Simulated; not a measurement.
## TlBr (Fm-3m): a volume series of phonon spectra

Which modes of TlBr drive its thermal expansion? The starting cell is a computed one from a database.

Method: DFT LDA, scalar-relativistic, plane waves, PAW.

### Step 1. Set-up

The structure is cubic, space group Fm-3m (No. 225). Conventional cell: a = 6.684 Å, b = 6.684 Å, c = 6.684 Å, α = 90.00°, β = 90.00°, γ = 90.00°. Nearest to Tl lie 6 Br at 3.34 Å. Nearest to Br lie 6 Tl at 3.34 Å. Farther neighbours and most contacts between anions are not listed.

Structure file:

```cif
data_structure
_symmetry_space_group_name_H-M 'Fm-3m'
_symmetry_Int_Tables_number 225
_cell_length_a 6.6841
_cell_length_b 6.6841
_cell_length_c 6.6841
_cell_angle_alpha 90.000
_cell_angle_beta 90.000
_cell_angle_gamma 90.000
_cell_volume 298.62
loop_
_atom_site_label
_atom_site_type_symbol
_atom_site_symmetry_multiplicity
_atom_site_Wyckoff_symbol
_atom_site_fract_x
_atom_site_fract_y
_atom_site_fract_z
_atom_site_occupancy
Tl1 Tl 4 a 0.00000 0.00000 0.00000 1
Br1 Br 4 b 0.50000 0.00000 0.00000 1
```

### Step 2. Probe on a coarse mesh

A cheap single point shows whether the cell is a metal or an insulator and how far it is from rest; that sets the k-mesh and the occupations of what follows.

Contents of input.yaml:

```yaml
crystal:
  lattice:
    - [0.0, 3.3420417635, 3.3420417635]
    - [3.3420417635, 0.0, 3.3420417635]
    - [3.3420417635, 3.3420417635, 0.0]
  atoms:
    - { symbol: Tl, position: [0.0, 0.0, 0.0] }
    - { symbol: Br, position: [0.5, 0.5, 0.5] }
kpoints:
  mp_grid: { grid: [6, 6, 6] }
hamiltonian:
  xc: lda
scf:
  occupations: { method: gaussian, width: 0.1 }
output:
  forces: true
  stress: true
  eigenvalues: true
```

Run with:

```bash
> dft run input.yaml --threads 2 --pin off --max-ram 5120MiB --backend cpu --events-out ev --progress --plain --runs-dir out
```

Numbers of over 12 decimals in the logs are rounded to 6 here.

The program printed:

```text
Engine: dft, aarch64-unknown-linux-gnu
Pseudopotentials: kind: paw
Pseudopotential: Tl, paw, valence charge 13, recommended cutoff 420 eV (normal), Tl.paw
Pseudopotential: Br, paw, valence charge 7, recommended cutoff 420 eV (normal), Br.paw
Functional definition: SPW92
  exchange = slater_x
  correlation = pw_c
Crystal: 2 atoms, lattice volume = 74.656 Å³
Basis set: ecut = 420 eV, 1459 PW (Γ)
Bands: 14, of which v1, the nominal top of the filled ones, is band 10 counted from 1 (9 counted from 0)
Symmetry: 48 space group operations
Space group: Fm-3m (ITA 225), of the structure as read, at distance tolerance 4.2e-5 Å
k-points: 16 of 216
Non-local potential: Tl, projectors of the file, l = 0: 2, l = 1: 2, l = 2: 2, l = 3: 1
Non-local potential: Br, projectors of the file, l = 0: 2, l = 1: 2, l = 2: 2
PAW form: soft (Blöchl's): semilocal exchange-correlation on the pseudo side does not see the compensation charge
PAW frozen core: Tl, regenerated for the run's functional, and the local potential with it (the file was generated under x = pbe(κ = 0.804, μ = 0.219515), c = pbe(β = 0.066725))
PAW frozen core: Br, regenerated for the run's functional, and the local potential with it (the file was generated under x = pbe(κ = 0.804, μ = 0.219515), c = pbe(β = 0.066725))
PAW one-centre angular grid: Tl, 590 points (default); XC on 64 Gauss nodes
PAW one-centre angular grid: Br, 110 points (default); XC on 64 Gauss nodes
Initial density: superposition of atomic densities (neutral atoms: chi_scale 0, normalization atom), corrected by the library's trained network
Initial wavefunctions: pseudopotential atomic-orbital guess
Functional: x = slater, c = lda
SCF iter   1: F=—  HF=-13841.825106 eV  |F-HF|=—  |Δ(HF+E_count)|=         —  Δρ=4.03e-3  dr2=1.19e-2  ethr=1.77e-3  ⟨swp⟩=6.1  Hψ=1237  notcnv=0
preconditioner: auto → none  [insulator: Δε(μ)=1.905 eV  Ē_g=12.428 eV  σ=0.100 eV  W_gap=1.00  n_scr=14 (ndim 8)  ℏωp=19.2 eV  f_vac=0.061  D(μ)=0.00/eV (n_scr^D=0)  ε∞_Penn≈3.4]
SCF iter   2: F=—  HF=-13841.819303 eV  |F-HF|=—  |Δ(HF+E_count)|=   5.80e-3  Δρ=1.53e-3  dr2=1.15e-3  ethr=5.93e-5  ⟨swp⟩=2.2  Hψ=501  notcnv=0
SCF iter   3: F=—  HF=-13841.818987 eV  |F-HF|=—  |Δ(HF+E_count)|=   3.16e-4  Δρ=3.77e-4  dr2=8.01e-5  ethr=5.73e-6  ⟨swp⟩=1.7  Hψ=277  notcnv=0
SCF iter   4: F=—  HF=-13841.818981 eV  |F-HF|=—  |Δ(HF+E_count)|=   5.91e-6  Δρ=3.88e-5  dr2=1.44e-6  ethr=4.00e-7  ⟨swp⟩=2.2  Hψ=339  notcnv=0
SCF iter   5: F=—  HF=-13841.818981 eV  |F-HF|=—  |Δ(HF+E_count)|=   2.46e-7  Δρ=1.78e-5  dr2=1.66e-7  ethr=7.19e-9  ⟨swp⟩=2.2  Hψ=331  notcnv=0
SCF iter   6: F=-13841.818981 eV  HF=-13841.818981 eV  |F-HF|=9.21e-9  |Δ(HF+E_count)|=   2.33e-8  Δρ=4.37e-6  dr2=1.26e-8  ethr=5.00e-10  ⟨swp⟩=6.3  Hψ=1156  notcnv=0
SCF 1 converged in 6 iterations: F = -13841.818981 eV  dr2 = 1.26e-8
  greatest PAW one-centre occupation: 0.967 electrons in one spin orbital (limit 2), on the Tl atom at site 0 (counted from 0), in its partial waves of l = 2
SCF converged after 6 iterations
Free energy (F): -13841.818981 eV
Harris-Foulkes:  -13841.818981 eV  (|F-HF|=9.21e-9)
Internal energy: -13841.818981 eV  (E = F + TS)
E sigma→0 (E₀):  -13841.818981 eV
Fermi energy:    4.275242 eV
--- Per-component energies (eV) ---
  E_band       = -79.427578
  E_kinetic    = 463.860887
  E_local      = -1379.640880  (includes V_loc(G=0)·N_el)
  E_nonlocal   = 393.699593
  E_hartree    = 486.523418
  E_xc         = -489.348666
  E_vxc        = -246.678339  (∫ρ·V_xc dr)
  E_paw        = -12026.723173  (= ΣΔE_a)
  E_vpaw       = -283.718876  (= ΣTr[D̂ρ^β])
  E_aug_tail   = 0.000034  (compensation charges beyond the density's cutoff)
  E_ewald      = -1290.255144
  E_core_change = 0.064950  (= ΣΔE_core)
  E_smearing   = -0.000000  (= −TS)
  E_closure    = -0.000000  (closes the sum)
  Σ components = -13841.818981   (vs F -13841.818981, Δ=0.00e0)
--- Forces (eV/Å), atoms counted from 1 ---
  atom   1  Tl    -0.00000000     0.00000000     0.00000000
  atom   2  Br     0.00000000     0.00000000    -0.00000000
  max |Σ_I F_I| component: 1.77e-30 eV/Å
--- Stress (GPa, compression-positive) ---
       -2.345574       0.000000       0.000000
       -0.000000      -2.345574       0.000000
        0.000000       0.000000      -2.345574
  P = ⅓ Tr σ = -2.3456 GPa (-23.456 kbar)
--- Band table (eV; the first three rows and the last of 16) ---
  k-point 0: bands = [... 6 lower, -1.0195, 1.7270, 1.7270, 1.7270, 9.3408, 9.3408, 9.3408, 11.3017]
  k-point 1: bands = [... 6 lower, -1.2958, 1.7634, 1.7634, 2.1066, 7.7676, 8.6234, 8.6234, 10.9972]
  k-point 2: bands = [... 6 lower, -1.7311, 1.8436, 1.8436, 2.8400, 6.0392, 7.6813, 7.6813, 11.2736]
  k-point 15: bands = [... 6 lower, -1.0751, 0.5225, 0.9518, 2.1418, 7.5190, 8.2366, 8.2470, 10.8413]
```

Elapsed: 1.2 s, on 2 threads of Arm Neoverse V1, shared host; peak memory 0.28 GiB; 1.8 s of CPU time.

This step gave:

```
pressure          : -2.346 GPa
gap on the k-mesh : 1.952 eV
volume per atom   : 37.33 Å³
```

The start is under -2.3 GPa at this level and looks like an insulator or semiconductor on this mesh.

### Step 3. Finding the static equilibrium

The vibrations must be taken about the equilibrium of this functional, not about the starting cell, so the structure is relaxed.

input.yaml, the sections that differ from step 2:

```yaml
kpoints:
  mp_grid: { grid: [8, 8, 8] }
scf:
  occupations: { method: gaussian, width: 0.02 }
output:
  forces: true
  stress: true
  eigenvalues: true
  write_density: true
  write_potential: true
  elf: true
  volumetric_format: npy
relax:
  adjacent_minimum: "off"
  f_tol: 0.005
  max_steps: 80
  cell: { stress_tol: 0.05 }
# crystal, hamiltonian: as in step 2
```

The program printed:

```text
[...]
Crystal: 2 atoms, lattice volume = 74.656 Å³
Basis set: ecut = 420 eV, 1459 PW (Γ)
Bands: 14, of which v1, the nominal top of the filled ones, is band 10 counted from 1 (9 counted from 0)
Symmetry: 48 space group operations
[...]
k-points: 29 of 512
[...]
SCF iter   1: F=—  HF=-13841.825070 eV  |F-HF|=—  |Δ(HF+E_count)|=         —  Δρ=3.99e-3  dr2=1.11e-2  ethr=1.77e-3  ⟨swp⟩=6.8  Hψ=2314  notcnv=0
[...]
SCF iter   6: F=-13841.819087 eV  HF=-13841.819087 eV  |F-HF|=1.57e-8  |Δ(HF+E_count)|=   2.51e-8  Δρ=4.01e-6  dr2=1.96e-8  ethr=5.00e-10  ⟨swp⟩=9.6  Hψ=2951  notcnv=0
SCF 1 converged in 6 iterations: F = -13841.819087 eV  dr2 = 1.96e-8
[...]
relax step   1: F+E_penalty+E_count = -13841.81908667 eV  Δ(F+E_penalty+E_count) = +0.000e0 eV  max|allowed force component| = 7.642e-30 eV/Å  Δτ_max = 0.0000 Å  P = -2.348 GPa  Ω = 74.656 Å³  (6 SCF iters, dr2 threshold 1.00e-7 eV, accepted)
Crystal: 2 atoms, lattice volume = 69.367 Å³
Basis set: ecut = 420 eV, 1363 PW (Γ)
[...]
iter 1 solved again at ethr=4.45e-5 eV; its pass at ethr=3.10e-3 eV (dr2=8.91e-3 eV) is discarded
[...]
SCF iter   5: F=-13841.878488 eV  HF=-13841.878488 eV  |F-HF|=8.43e-9  |Δ(HF+E_count)|=   6.25e-7  Δρ=5.90e-6  dr2=2.65e-8  ethr=1.00e-9  ⟨swp⟩=8.6  Hψ=3392  notcnv=0
SCF 2 converged in 5 iterations: F = -13841.878488 eV  dr2 = 2.65e-8
relax step   2: F+E_penalty+E_count = -13841.87848779 eV  Δ(F+E_penalty+E_count) = -5.940e-2 eV  max|allowed force component| = 3.721e-29 eV/Å  Δτ_max = 0.0000 Å  P = -1.101 GPa  Ω = 69.367 Å³  energy of the carried Pulay correction = +7.729e-4 eV  (5 SCF iters, dr2 threshold 2.00e-7 eV, accepted)
Crystal: 2 atoms, lattice volume = 65.287 Å³
Basis set: ecut = 420 eV, 1243 PW (Γ)
[...]
SCF iter   5: F=-13841.889522 eV  HF=-13841.889522 eV  |F-HF|=4.25e-8  |Δ(HF+E_count)|=   1.02e-6  Δρ=1.32e-5  dr2=1.00e-7  ethr=1.00e-9  ⟨swp⟩=7.7  Hψ=3000  notcnv=0
SCF 3 converged in 5 iterations: F = -13841.889522 eV  dr2 = 1.00e-7
relax step   3: F+E_penalty+E_count = -13841.88952194 eV  Δ(F+E_penalty+E_count) = -1.103e-2 eV  max|allowed force component| = 1.446e-29 eV/Å  Δτ_max = 0.0000 Å  P = +0.376 GPa  Ω = 65.287 Å³  energy of the carried Pulay correction = +1.423e-3 eV  (5 SCF iters, dr2 threshold 2.00e-7 eV, accepted)
[...]
relax step   4: F+E_penalty+E_count = -13841.89039771 eV  Δ(F+E_penalty+E_count) = -8.758e-4 eV  max|allowed force component| = 3.576e-29 eV/Å  Δτ_max = 0.0000 Å  P = -0.035 GPa  Ω = 66.279 Å³  energy of the carried Pulay correction = +1.260e-3 eV  (5 SCF iters, dr2 threshold 2.00e-7 eV, accepted)
[...]
SCF iter   6: F=-13841.889171 eV  HF=-13841.889171 eV  |F-HF|=0.00e0  |Δ(HF+E_count)|=  1.82e-12  Δρ=9.28e-8  dr2=1.47e-12  ethr=1.00e-12  ⟨swp⟩=6.0  Hψ=1800  notcnv=0
SCF 5 converged in 6 iterations: F = -13841.889171 eV  dr2 = 1.47e-12
relax step   5: F+E_penalty+E_count = -13841.88917149 eV  Δ(F+E_penalty+E_count) = +1.226e-3 eV  max|allowed force component| = 2.314e-29 eV/Å  Δτ_max = 0.0000 Å  P = -0.039 GPa  Ω = 66.279 Å³  stress off target by 3.92e-2 GPa  SCF on the basis re-selected at this cell (its energy is not comparable with the rows above)  (6 SCF iters)
basis re-selected at this cell: Δ(F+E_penalty+E_count) = +1.226e-3 eV, ΔP = -0.004 GPa vs the last step (what re-selecting the basis moved, of the pressure what is left beyond the Pulay correction that the steps carried, after the strain that the cell walked since its last selection, with what the two solves' SCF thresholds leave and, on support functions, any second-order correction that the steps lacked; it is no m [...]
SCF converged after 6 iterations
Free energy (F): -13841.889171 eV
[...]
Internal energy: -13841.889171 eV  (E = F + TS)
E sigma→0 (E₀):  -13841.889171 eV
Fermi energy:    5.627076 eV
[...]
--- Stress (GPa, compression-positive) ---
       -0.039159       0.000000       0.000000
        0.000000      -0.039159      -0.000000
        0.000000      -0.000000      -0.039159
  P = ⅓ Tr σ = -0.0392 GPa (-0.392 kbar)
--- Band table (eV; the first three rows and the last of 29) ---
  k-point 0: bands = [... 6 lower, 0.2565, 2.6792, 2.6792, 2.6792, 11.0645, 11.0645, 11.0645, 12.5913]
  k-point 1: bands = [... 6 lower, -0.0292, 2.7107, 2.7107, 3.0284, 9.8291, 10.4675, 10.4675, 12.4160]
  k-point 2: bands = [... 6 lower, -0.5493, 2.7918, 2.7918, 3.7395, 8.2158, 9.5251, 9.5251, 12.4096]
  k-point 28: bands = [... 6 lower, -0.1403, 1.4703, 1.4703, 3.7736, 8.3766, 9.7090, 9.7090, 13.6426]
--- Relaxed structure (4 steps of the walk, 4 accepted, 1 SCFs on fresh bases) ---
  F+E_penalty+E_count = -13841.88917149 eV   max|allowed force component| = 2.314e-29 eV/Å   (the final SCF, on the basis selected at the relaxed cell)
  cell:  # Å, volume = 66.2792 Å³
    - [0, 3.212051, 3.212051]
    - [3.212051, 0, 3.212051]
    - [3.212051, 3.212051, 0]
  atoms:
    - { symbol: Tl, position: [0, 0, 0] }
    - { symbol: Br, position: [0.500000, 0.500000, 0.500000] }
```

The job ended after 5.5 s (2 threads; peak memory 0.33 GiB).

Relaxation path:

```tsv
step	energy less that of the first step (eV)	largest force component (eV/Å)	pressure (GPa)	volume (Å³)
1	0.0000	0.0000	-2.35	74.66
2	-0.0594	0.0000	-1.10	69.37
3	-0.0704	0.0000	0.38	65.29
4	-0.0713	0.0000	-0.03	66.28
5*	-0.0701	0.0000	-0.04	66.28
```

Relaxation steps marked * repeat the geometry before them on a plane-wave basis chosen anew for their cell, so energy and pressure can jump there.

Forces are held to the 48 operations that the run works with; a distortion that breaks them can't arise in this run.

```tsv
conventional cell, symmetrised	before	after	change
a (Å)	6.684	6.424	-3.9 %
b (Å)	6.684	6.424	-3.9 %
c (Å)	6.684	6.424	-3.9 %
volume (Å³/atom)	37.33	33.14	-11.2 %
```

Final coordinates:

```
Tl Br
1.0
     0.00000    3.21205    3.21205
     3.21205    0.00000    3.21205
     3.21205    3.21205    0.00000
Tl Br
1 1
Direct
  0.00000 0.00000 0.00000
  0.50000 0.50000 0.50000
```

This step gave:

| Quantity | Value |
| --- | --- |
| pressure | -0.03916 GPa |
| gap on the k-mesh | 1.495 eV |
| volume per atom | 33.14 Å³ |

ELF in the ac plane of the conventional cell at fractional y = 0.000, with atoms of Tl and Br within 0.2 Å of it. It is the smooth field of the valence electrons, not physical close to the nuclei.

Ten even steps from '_' (0.03) to '@' (0.85), each cell a mean:
```
__..==--..++@@%%::__++@@##::::==--__
--====::..==%%@@%%##@@@@**::..--==--
====--..__::**%%@@@@@@##==....::--==
::::..______::==++++==--..____....::
::::..________..........______..::::
%%##++::____..::------::..__..==**##
@@@@@@++....--==========::..--##@@@@
==##@@##::::====....--==--..==@@@@++
__==@@%%::::==--____..==--..++@@##__
__++@@##::::==--____..==--..++@@%%::
##@@@@**::..--==----====::..==%%@@%%
@@@@##==....::--======--..__::**%%@@
++==--..____....::::::..______::==++
......______..::::::::..________....
----::..__..==**##%%##++::____..::--
======::..--##@@@@@@@@@@++....--====
..--==--..==@@@@++==##@@##::::====..
__..==--..++@@##____==@@%%::::==--__
```
Columns run along a (6.4 Å), rows up along c (6.4 Å), edges of the conventional cell, whose origin can differ from the input's. Atoms in or near the plane, at fractional coordinates: Tl at (0.00, 0.00), Tl at (0.50, 0.50), Br at (0.50, 0.00), Br at (0.00, 0.50).

Valence density in the ac plane of the conventional cell at fractional y = 0.000, with atoms of Tl and Br within 0.2 Å of it. It is the smooth field of the valence electrons, not physical close to the nuclei.

Values in e/Å³, 10 rows by 16 columns, each cell a mean:
```
4.8 2.5 0.7 0.2 0.1 0.4 0.9 0.9 0.8 1.0 0.6 0.2 0.1 0.4 1.6 4.0
0.7 0.4 0.2 0.1 0.1 0.1 0.3 0.5 0.6 0.4 0.2 0.1 0.1 0.1 0.3 0.6
0.2 0.1 0.1 0.0 0.0 0.1 0.1 0.2 0.2 0.1 0.1 0.0 0.0 0.1 0.1 0.2
0.8 0.6 0.3 0.1 0.1 0.2 0.5 1.1 1.3 0.8 0.3 0.1 0.1 0.2 0.4 0.7
0.6 1.1 0.7 0.2 0.2 0.5 2.0 5.1 6.3 3.2 0.9 0.2 0.2 0.4 1.0 0.8
0.8 1.0 0.6 0.2 0.1 0.4 1.6 4.0 4.8 2.5 0.7 0.2 0.1 0.4 0.9 0.9
0.6 0.4 0.2 0.1 0.1 0.1 0.3 0.6 0.7 0.4 0.2 0.1 0.1 0.1 0.3 0.5
0.2 0.1 0.1 0.0 0.0 0.1 0.1 0.2 0.2 0.1 0.1 0.0 0.0 0.1 0.1 0.2
1.3 0.8 0.3 0.1 0.1 0.2 0.4 0.7 0.8 0.6 0.3 0.1 0.1 0.2 0.5 1.1
6.3 3.2 0.9 0.2 0.2 0.4 1.0 0.8 0.6 1.1 0.7 0.2 0.2 0.5 2.0 5.1
```
Columns run along a (6.4 Å), rows up along c (6.4 Å), edges of the conventional cell, whose origin can differ from the input's. Atoms in or near the plane, at fractional coordinates: Tl at (0.00, 0.00), Tl at (0.50, 0.50), Br at (0.50, 0.00), Br at (0.00, 0.50).

Electrostatic potential energy in the ac plane of the conventional cell at fractional y = 0.000, with atoms of Tl and Br within 0.2 Å of it. With pseudopotentials it is smooth inside the atoms' cores, unlike the true potential.

Values in eV, 10 rows by 16 columns, each cell a mean:
```
-39 -34  -9   5   8   4 -22 -54 -58 -39  -2   7   7  -1 -25 -38
 -8  -2   5   8   9   8   6   0  -2   3   8   9   9   7   2  -6
  7   8   9   9   9   9   8   6   6   7   8   9   9   9   8   7
-15  -4   6   9   8   5  -4 -16 -19  -9   2   7   9   8   2 -11
-64 -49  -6   7   7  -2 -30 -40 -39 -38 -13   5   8   3 -30 -62
-58 -39  -2   7   7  -1 -25 -38 -39 -34  -9   5   8   4 -22 -54
 -2   3   8   9   9   7   2  -6  -8  -2   5   8   9   8   6   0
  6   7   8   9   9   9   8   7   7   8   9   9   9   9   8   6
-19  -9   2   7   9   8   2 -11 -15  -4   6   9   8   5  -4 -16
-39 -38 -13   5   8   3 -30 -62 -64 -49  -6   7   7  -2 -30 -40
```
Columns run along a (6.4 Å; values clipped at the 3rd and 97th percentile), rows up along c (6.4 Å), edges of the conventional cell, whose origin can differ from the input's. Atoms in or near the plane, at fractional coordinates: Tl at (0.00, 0.00), Tl at (0.50, 0.50), Br at (0.50, 0.00), Br at (0.00, 0.50).

The relaxation ends with a pressure of -0.04 GPa.

[end of part 1 of 5]

[Logs are printed without paths, hosts, clocks, repeated set-up lines and the standing remarks that a program may print on its own settings, such as how far it seeks lower states.]

[Hosts, paths, dates, database ids (printed as entryN), source tags and the programs' standing remarks are cut or masked in the printed files.]

[A step with changed settings may run another functional than the one named; its input shows which.]

[Of the runs on displaced cells, only some may be shown.]
